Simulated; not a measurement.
**V_Ca-P_O (−3) in a 32-atom cell of CaO (Fm-3m)**

One charge state (−3) of a complex in CaO (Fm-3m), run in a cell of 32 host atoms with 1 site emptied and P put on another atom's site.

Method: plane-wave PAW DFT, PBEsol; relaxation and single points of a defect supercell at fixed charge in a uniform background.

## Step 1: Starting point

The cell holds 31 atoms: 15 Ca, 15 O and 1 P. Its edges and angles: a = 8.257 Å, b = 8.257 Å, c = 8.257 Å, α = 109.5°, β = 109.5°, γ = 109.5°. It derives from CaO (space group Fm-3m). Nearest the centre at fractional (0.125, 0.375, 0.250): P17 at 1.19 Å, O26 at 2.66 Å, O18 at 2.66 Å, Ca13 at 2.66 Å, Ca1 at 2.66 Å, Ca3 at 2.66 Å, Ca6 at 2.66 Å, O23 at 2.66 Å. The cell carries charge −3.

The host's dielectric constants go in as inputs: 3.86 for the electrons alone, 15.74 with the ions, computed on the host (DFPT, PBEsol).

The cell's shortest repeat is 8.3 Å.

## Step 2: Relaxing the atoms, PBEsol

Each atom starts 0.05 Å or so off its site in a random direction: a symmetric start keeps its symmetry, and would miss off-centre moves and Jahn–Teller distortions. Forces are taken at one point at (¼, ¼, ¼). The cell holds 3 electrons more than the neutral one, with a uniform background that keeps it neutral on the whole.

Contents of qm3.relax/input.yaml:

```yaml
crystal:
  lattice:
    - [-4.76713815, 4.76713815, 4.76713815]
    - [4.76713815, -4.76713815, 4.76713815]
    - [4.76713815, 4.76713815, -4.76713815]
  atoms:
    - { symbol: Ca, position: [0.0, 0.0, 0.0] }
    - { symbol: Ca, position: [0.0, 0.25, 0.75] }
    - { symbol: Ca, position: [0.0, 0.5, 0.5] }
    - { symbol: Ca, position: [0.0, 0.75, 0.25] }
    - { symbol: Ca, position: [0.25, 0.0, 0.75] }
    - { symbol: Ca, position: [0.25, 0.25, 0.5] }
    - { symbol: Ca, position: [0.25, 0.5, 0.25] }
    - { symbol: Ca, position: [0.25, 0.75, 0.0] }
    - { symbol: Ca, position: [0.5, 0.0, 0.5] }
    - { symbol: Ca, position: [0.5, 0.25, 0.25] }
    - { symbol: Ca, position: [0.5, 0.5, 0.0] }
    - { symbol: Ca, position: [0.5, 0.75, 0.75] }
    - { symbol: Ca, position: [0.75, 0.0, 0.25] }
    - { symbol: Ca, position: [0.75, 0.25, 0.0] }
    - { symbol: Ca, position: [0.75, 0.5, 0.75] }
    - { symbol: Ca, position: [0.75, 0.75, 0.5] }
    - { symbol: O, position: [0.0, 0.0, 0.5] }
    - { symbol: O, position: [0.0, 0.25, 0.25] }
    - { symbol: O, position: [0.0, 0.5, 0.0] }
    - { symbol: O, position: [0.0, 0.75, 0.75] }
    - { symbol: O, position: [0.25, 0.0, 0.25] }
    - { symbol: O, position: [0.25, 0.25, 0.0] }
    - { symbol: O, position: [0.25, 0.5, 0.75] }
    - { symbol: O, position: [0.25, 0.75, 0.5] }
    - { symbol: O, position: [0.5, 0.0, 0.0] }
    - { symbol: O, position: [0.5, 0.25, 0.75] }
    - { symbol: O, position: [0.5, 0.5, 0.5] }
    - { symbol: O, position: [0.5, 0.75, 0.25] }
    - { symbol: O, position: [0.75, 0.0, 0.75] }
    - { symbol: O, position: [0.75, 0.25, 0.5] }
    - { symbol: O, position: [0.75, 0.5, 0.25] }
    - { symbol: O, position: [0.75, 0.75, 0.0] }
  supercell: [1, 1, 1]
  defects: [{ vacancy: 6 }, { substitution: { at: 17, symbol: P } }]
total_charge: -3
basis:
  ecutwfc: 420
  xc_grid: 2
hamiltonian:
  xc: pbesol
kpoints:
  mp_grid: { grid: [1, 1, 1], shift: [0.25, 0.25, 0.25] }
scf:
  occupations: { method: fixed }
  max_iter: 60
output:
  forces: true
  charged_corrections:
    epsilon: 3.86
    static_epsilon: 15.74
    defect_position: [0.125, 0.375, 0.25]
relax:
  f_tol: 0.02
  max_steps: 80
  random_displacement: { amplitude: 0.05, seed: 8864 }
checkpoint:
  write: "../qm3.relax.run"
  compress: false
  write_wavefunctions: true
  write_every: 100000
```

The run is started by

```
$ dft run input.yaml --threads 2 --pin off --max-ram 3768MiB --backend cpu --events-out ev --progress --plain --runs-dir out
```

Numbers of over 12 decimals in the logs are rounded to 6 here.

Log:

```text
[... repeated set-up lines and file paths are left out, and long positions are rounded to six places ...]
Engine: dft, aarch64-unknown-linux-gnu
Pseudopotentials: kind: paw
Pseudopotential: Ca, paw, valence charge 10, recommended cutoff 420 eV (normal), Ca.paw
Pseudopotential: O, paw, valence charge 6, recommended cutoff 420 eV (normal), O.paw
Pseudopotential: P, paw, valence charge 5, recommended cutoff 420 eV (normal), P.paw
Functional definition: PBEsol
  exchange = pbesol_x
  correlation = pbesol_c
Crystal: 31 atoms, lattice volume = 433.344 Å³
Basis set: ecut = 420 eV, 8391 PW (Γ), exchange–correlation on 120×120×120 points (8 copies of the dense FFT grid, shifted against one another)
Bands: 155, of which v1, the nominal top of the filled ones, is band 124 counted from 1 (123 counted from 0)
Symmetry: 1 space group operations
k-points: 1
Non-local potential: Ca, projectors of the file, l = 0: 3, l = 1: 2, l = 2: 2
Non-local potential: O, projectors of the file, l = 0: 2, l = 1: 2, l = 2: 1
Non-local potential: P, projectors of the file, l = 0: 2, l = 1: 2, l = 2: 2
PAW form: soft (Blöchl's): semilocal exchange-correlation on the pseudo side does not see the compensation charge
PAW frozen core: Ca, regenerated for the run's functional, and the local potential with it (the file was generated under x = pbe(κ = 0.804, μ = 0.219515), c = pbe(β = 0.066725))
PAW frozen core: O, regenerated for the run's functional, and the local potential with it (the file was generated under x = pbe(κ = 0.804, μ = 0.219515), c = pbe(β = 0.066725))
PAW frozen core: P, regenerated for the run's functional, and the local potential with it (the file was generated under x = pbe(κ = 0.804, μ = 0.219515), c = pbe(β = 0.066725))
PAW one-centre angular grid: Ca, 110 points (default); XC on 64 Gauss nodes
PAW one-centre angular grid: O, 110 points (default); XC on 64 Gauss nodes
PAW one-centre angular grid: P, 110 points (default); XC on 64 Gauss nodes
Initial density: superposition of atomic densities (neutral atoms scaled as one to the charged cell's electrons: chi_scale 0, normalization atom), corrected by the library's trained network
Initial wavefunctions: pseudopotential atomic-orbital guess
Functional: x = pbesol(κ = 0.804, μ = 0.123457), c = pbesol(β = 0.046)
SCF iter   1: F=—  HF=-36079.102191 eV  |F-HF|=—  |Δ(HF+E_count)|=         —  Δρ=3.96e-2  dr2=8.17e0  ethr=1.77e-3  ⟨swp⟩=7.0  Hψ=579  notcnv=0  defer=26
preconditioner: auto → Resta (q_TF=auto, 2.486 Å⁻¹)  ε∞=3.5  [insulator: Δε(μ)=3.777 eV  Ē_g=16.687 eV  n_scr=134 (ndim 8)  ℏωp=26.3 eV  f_vac=0.011  ε∞_Penn≈3.5]
SCF iter   2: F=—  HF=-36076.926722 eV  |F-HF|=—  |Δ(HF+E_count)|=    2.18e0  Δρ=1.45e-2  dr2=1.05e0  ethr=1.77e-3  ⟨swp⟩=4.0  Hψ=251  notcnv=0  defer=24
SCF iter   3: F=—  HF=-36076.639783 eV  |F-HF|=—  |Δ(HF+E_count)|=   2.87e-1  Δρ=6.08e-3  dr2=2.32e-1  ethr=4.25e-4  ⟨swp⟩=4.0  Hψ=228  notcnv=0  defer=28
SCF iter   4: F=—  HF=-36076.572228 eV  |F-HF|=—  |Δ(HF+E_count)|=   6.76e-2  Δρ=2.14e-3  dr2=1.95e-2  ethr=9.35e-5  ⟨swp⟩=6.0  Hψ=316  notcnv=0  defer=29
SCF iter   5: F=—  HF=-36076.570005 eV  |F-HF|=—  |Δ(HF+E_count)|=   2.22e-3  Δρ=5.82e-4  dr2=1.42e-3  ethr=7.86e-6  ⟨swp⟩=4.0  Hψ=221  notcnv=0  defer=29
SCF iter   6: F=—  HF=-36076.570955 eV  |F-HF|=—  |Δ(HF+E_count)|=   9.50e-4  Δρ=4.74e-4  dr2=8.78e-4  ethr=5.74e-7  ⟨swp⟩=2.0  Hψ=199  notcnv=0  defer=29
SCF iter   7: F=—  HF=-36076.570844 eV  |F-HF|=—  |Δ(HF+E_count)|=   1.11e-4  Δρ=9.77e-5  dr2=4.95e-5  ethr=3.54e-7  ⟨swp⟩=2.0  Hψ=197  notcnv=0  defer=29
SCF iter   8: F=—  HF=-36076.570868 eV  |F-HF|=—  |Δ(HF+E_count)|=   2.43e-5  Δρ=5.27e-5  dr2=1.27e-5  ethr=4.03e-9  ⟨swp⟩=5.0  Hψ=485  notcnv=0
SCF iter   9: F=-36076.570870 eV  HF=-36076.570871 eV  |F-HF|=7.71e-7  |Δ(HF+E_count)|=   3.07e-6  Δρ=2.64e-5  dr2=3.10e-6  ethr=4.03e-9  ⟨swp⟩=5.0  Hψ=398  notcnv=0
SCF 1 converged in 9 iterations: F = -36076.570870 eV  dr2 = 3.10e-6
  greatest PAW one-centre occupation: 0.996 electrons in one spin orbital (limit 2), on the Ca atom at site 2 (counted from 0), in its partial waves of l = 0
relax step   1: F+E_penalty+E_count = -36076.57087031 eV  Δ(F+E_penalty+E_count) = +0.000e0 eV  max|allowed force component| = 2.726e0 eV/Å  Δτ_max = 0.0000 Å  (9 SCF iters, dr2 threshold 1.00e-5 eV, accepted)
[... the SCF cycles and remarks between the steps are left out from here to the last step ...]
relax step   2: F+E_penalty+E_count = -36078.94395192 eV  Δ(F+E_penalty+E_count) = -2.373e0 eV  max|allowed force component| = 1.171e0 eV/Å  Δτ_max = 0.1958 Å  (7 SCF iters, dr2 threshold 1.00e-4 eV, accepted)
relax step   3: F+E_penalty+E_count = -36079.30757694 eV  Δ(F+E_penalty+E_count) = -3.636e-1 eV  max|allowed force component| = 4.486e-1 eV/Å  Δτ_max = 0.1893 Å  (6 SCF iters, dr2 threshold 8.57e-5 eV, accepted)
relax step   4: F+E_penalty+E_count = -36079.33461785 eV  Δ(F+E_penalty+E_count) = -2.704e-2 eV  max|allowed force component| = 8.070e-2 eV/Å  Δτ_max = 0.1110 Å  (5 SCF iters, dr2 threshold 2.95e-5 eV, accepted)
relax step   5: F+E_penalty+E_count = -36079.33595573 eV  Δ(F+E_penalty+E_count) = -1.338e-3 eV  max|allowed force component| = 4.495e-3 eV/Å  Δτ_max = 0.0163 Å  (5 SCF iters, dr2 threshold 4.07e-7 eV, accepted)
iter 1 solved again at ethr=1.15e-10 eV; its pass at ethr=3.10e-3 eV (dr2=2.85e-7 eV) is discarded
SCF iter   1: F=—  HF=-36079.335960 eV  |F-HF|=—  |Δ(HF+E_count)|=         —  Δρ=8.31e-6  dr2=2.87e-7  ethr=1.15e-10  ⟨swp⟩=1.0  Hψ=379  notcnv=0  defer=26
SCF iter   2: F=-36079.335956 eV  HF=-36079.335956 eV  |F-HF|=2.27e-8  |Δ(HF+E_count)|=   4.62e-6  Δρ=4.64e-6  dr2=9.45e-8  ethr=4.03e-11  ⟨swp⟩=2.0  Hψ=457  notcnv=0
SCF 6 converged in 2 iterations: F = -36079.335956 eV  dr2 = 9.45e-8
relax step   6: F+E_penalty+E_count = -36079.33595579 eV  Δ(F+E_penalty+E_count) = -6.199e-8 eV  max|allowed force component| = 4.509e-3 eV/Å  Δτ_max = 0.0000 Å  (2 SCF iters, accepted)
NSCF: frozen V_eff on 1 k-points
the band table was solved once a step of the walk had ended and its energy, with any forces and stress, was formed, with the checks that follow a solve (785 applications of the Hamiltonian). They found nothing against the state; [...]
SCF converged after 2 iterations
Free energy (F): -36079.335956 eV
Harris-Foulkes:  -36079.335956 eV  (|F-HF|=2.27e-8)
Internal energy: -36079.335956 eV  (E = F + TS)
E sigma→0 (E₀):  -36079.335956 eV
Fermi energy:    9.387194 eV
--- Per-component energies (eV) ---
  E_band       = -1522.196895
  E_kinetic    = 6962.434111
  E_local      = -14326.075550  (includes V_loc(G=0)·N_el)
  E_nonlocal   = 1738.195986
  E_hartree    = 4861.141889
  E_xc         = -3252.416524
  E_vxc        = -4099.323052  (∫ρ·V_xc dr)
  E_paw        = -15395.481813  (= ΣΔE_a)
  E_vpaw       = -1519.751126  (= ΣTr[D̂ρ^β])
  E_aug_tail   = 0.036406  (compensation charges beyond the density's cutoff)
  E_ewald      = -16669.527792
  E_core_change = 2.357329  (= ΣΔE_core)
  E_smearing   = -0.000000  (= −TS)
  E_closure    = 0.000000  (closes the sum)
  E_deformation_potential = -56.972989  (in the stress; not in F)
  Σ components = -36079.335956   (vs F -36079.335956, Δ=0.00e0)
--- Forces (eV/Å), atoms counted from 1 ---
  atom   1  Ca     0.00077697    -0.00000518     0.00259075
  atom   2  Ca    -0.00226775    -0.00240741     0.00000101
  atom   3  Ca    -0.00089114     0.00002104     0.00222684
  atom   4  Ca     0.00256322    -0.00243841     0.00011903
  atom   5  Ca     0.00026822     0.00008070    -0.00201948
  atom   6  Ca    -0.00020412    -0.00089975     0.00205720
  atom   7  Ca     0.00002015     0.00080673     0.00120581
  atom   8  Ca    -0.00082523    -0.00002629     0.00130153
  atom   9  Ca    -0.00220179     0.00290788     0.00018034
  atom  10  Ca     0.00083733     0.00026978     0.00146674
  atom  11  Ca     0.00208306     0.00248932     0.00016502
  atom  12  Ca    -0.00001229     0.00039762     0.00092727
  atom  13  Ca    -0.00003543     0.00100228     0.00186338
  atom  14  Ca    -0.00026063    -0.00046747    -0.00190744
  atom  15  Ca    -0.00003645    -0.00066984     0.00130931
  atom  16  O     -0.00006827     0.00012547     0.00080064
  atom  17  P     -0.00003646     0.00000658     0.00323446
  atom  18  O      0.00011908     0.00190079    -0.00271222
  atom  19  O      0.00001383     0.00019897     0.00054871
  atom  20  O      0.00043006    -0.00040175    -0.00073127
  atom  21  O      0.00181781    -0.00029190    -0.00320035
  atom  22  O     -0.00047674    -0.00057503    -0.00068373
  atom  23  O     -0.00212977     0.00009875    -0.00301130
  atom  24  O     -0.00002464    -0.00048697     0.00096604
  atom  25  O      0.00018212     0.00004222     0.00049688
  atom  26  O      0.00029143    -0.00219238    -0.00316233
  atom  27  O     -0.00016674    -0.00017892    -0.00452118
  atom  28  O      0.00055116     0.00044453    -0.00073700
  atom  29  O      0.00038620    -0.00006744     0.00098680
  atom  30  O     -0.00055681     0.00046833    -0.00072585
  atom  31  O     -0.00013855    -0.00016524     0.00060192
  max |Σ_I F_I| component: 3.62e-4 eV/Å
--- Charged-cell corrections in eV (Makov–Payne, q = -3.000 e, ε = 15.740) ---
  F (periodic)     = -36079.335956  (uncorrected; the corrections below are reported, never added to it)
  E_corr1          = +1.571382  (monopole, q²α_M/2εL)
  F Makov-Payne    = -36077.764574  (F + E_corr1; no measured alignment; for a localised charge, not one spread in a band: unchecked)
  no potential alignment in this run, which stands beside a crystal: run the host's input off dft write-host-input, and read the two finished runs by dft place-levels (neither reads a slab, a wire or a sheet, whose cell leaves a vacuum)
--- Band table (eV) ---
  k-point 0: bands = ["-30.1628", "-30.1609", "-30.1609", "-30.1582", [... 147 left out ...] "14.9463", "15.0007", "15.0292", "15.2006"]
--- Relaxed structure (6 steps of the walk, 6 accepted, 0 SCFs on fresh bases) ---
  F+E_penalty+E_count = -36079.33595579 eV   max|allowed force component| = 4.509e-3 eV/Å
  atoms:
    - { symbol: Ca, position: [0.000588, -0.014930, -0.013887] }
    - { symbol: Ca, position: [0.007060, 0.256169, 0.768926] }
    - { symbol: Ca, position: [0.000592, 0.514350, 0.515384] }
    - { symbol: Ca, position: [0.007059, 0.737991, 0.250750] }
    - { symbol: Ca, position: [0.249306, -0.001577, 0.750747] }
    - { symbol: Ca, position: [0.265239, 0.249721, 0.515389] }
    - { symbol: Ca, position: [0.254668, 0.746022, 0.008512] }
    - { symbol: Ca, position: [0.496908, -0.011736, 0.492987] }
    - { symbol: Ca, position: [0.488864, 0.256172, 0.250739] }
    - { symbol: Ca, position: [0.496905, 0.503787, 0.008511] }
    - { symbol: Ca, position: [0.488873, 0.737996, 0.732568] }
    - { symbol: Ca, position: [0.752002, 0.001128, 0.250745] }
    - { symbol: Ca, position: [0.735968, 0.249722, -0.013889] }
    - { symbol: Ca, position: [0.749311, 0.498424, 0.750754] }
    - { symbol: Ca, position: [0.739141, 0.746023, 0.492985] }
    - { symbol: O, position: [-0.000361, -0.004177, 0.503687] }
    - { symbol: P, position: [0.038614, 0.287731, 0.250751] }
    - { symbol: O, position: [-0.013135, 0.506914, -0.020191] }
    - { symbol: O, position: [0.000299, 0.749418, 0.750748] }
    - { symbol: O, position: [0.254671, -0.008823, 0.250746] }
    - { symbol: O, position: [0.257815, 0.235989, -0.020186] }
    - { symbol: O, position: [0.254677, 0.503794, 0.763364] }
    - { symbol: O, position: [0.257805, 0.777865, 0.521690] }
    - { symbol: O, position: [0.493769, -0.004185, -0.002183] }
    - { symbol: O, position: [0.500304, 0.249418, 0.750746] }
    - { symbol: O, position: [0.528752, 0.506921, 0.521690] }
    - { symbol: O, position: [0.516030, 0.765148, 0.250753] }
    - { symbol: O, position: [0.742062, -0.008822, 0.738136] }
    - { symbol: O, position: [0.746702, 0.248747, 0.503681] }
    - { symbol: O, position: [0.742062, 0.503794, 0.250748] }
    - { symbol: O, position: [0.746710, 0.742889, -0.002182] }
```

It took 57 s on 2 threads of Arm Neoverse N1, shared host; peak memory 0.71 GiB.

The steps of the relaxation:

```tsv
step	energy less that of the first step (eV)	largest force component (eV/Å)
1	0.0000	2.7264
2	-2.3731	1.1713
3	-2.7367	0.4486
4	-2.7637	0.0807
5	-2.7651	0.0045
6	-2.7651	0.0045
```

The atoms that moved most (Å, from the sites as typed, ahead of the random displacement, the mean shift of all atoms taken out):

```tsv
atom	dx	dy	dz	length
P17	0.000	0.000	0.353	0.353
O26	0.000	0.200	0.059	0.208
O23	0.200	0.000	0.059	0.208
O21	-0.200	0.000	0.059	0.208
O18	0.000	-0.200	0.059	0.208
Ca3	0.140	0.000	-0.009	0.140
Ca13	0.000	-0.140	-0.009	0.140
Ca6	0.000	0.140	-0.009	0.140
```

The relaxed structure:

```xyz
31
Lattice="-4.7671 4.7671 4.7671 4.7671 -4.7671 4.7671 4.7671 4.7671 -4.7671" Properties=species:S:1:pos:R:3 pbc="T T T"
Ca   -0.1402    0.0078   -0.0022
Ca    4.8531    2.4780   -2.4107
Ca    4.9061    0.0078   -0.0021
Ca    4.6798   -2.2891    2.3564
Ca    2.3829    4.7749   -2.3980
Ca    2.3830    2.5309   -0.0020
Ca    2.3829   -2.3018    4.7299
Ca   -0.0746    4.7749   -0.0373
Ca    0.0860    2.3046    2.3564
Ca    0.0734    0.0078    4.7299
Ca    4.6799    2.3046    2.3564
Ca   -2.3842    4.7749    2.3949
Ca   -2.3842    2.2518    4.7651
Ca    2.3829    4.7750    2.3692
Ca    2.3829    2.3173    4.7299
O     2.3830    2.4193   -2.4228
P     2.3829    0.0078    0.3604
O     2.3829   -2.5754    2.4502
O     7.1501    0.0078   -0.0049
O    -0.0608    2.4515   -0.0233
O    -0.2003    0.0078    2.4503
O     4.8266    2.4515   -0.0233
O     4.9662    0.0078    2.4502
O    -2.3842    2.3634    2.3443
O     2.3829    4.7749   -0.0049
O     2.3829    2.5910    2.4502
O     2.3830    0.0078    4.9122
O    -0.0608    7.0984   -0.0233
O     0.0273    4.7749    2.3443
O     0.0595    2.3312    4.7438
O    -0.0286    0.0078    7.1115
```

The largest force component ends at 0.0045 eV/Å, within the tolerance of 0.02 eV/Å. The energy fell by 2.77 eV, counted from the randomly displaced start.

Neighbours of the ideal centre at the end:

```tsv
atom	distance (Å)
P17	0.831
Ca13	2.784
Ca3	2.791
Ca1	2.792
Ca6	2.798
O18	2.866
O23	2.873
O21	2.874
O26	2.880
```

(Part 1 of 2 ends here.)

[Logs are printed without paths, hosts, clocks, repeated set-up lines and the standing remarks that a program may print on its own settings, such as how far it seeks lower states.]

[Hosts, paths, dates, database ids (printed as entryN), source tags and the programs' standing remarks are cut or masked in the printed files.]

[A defect's name tells the site on which it was built; relaxed atoms can leave that site.]

[For some hosts the program warned that the k-mesh of the response run may be too coarse for force constants and the static dielectric constant; such warnings are not shown here.]
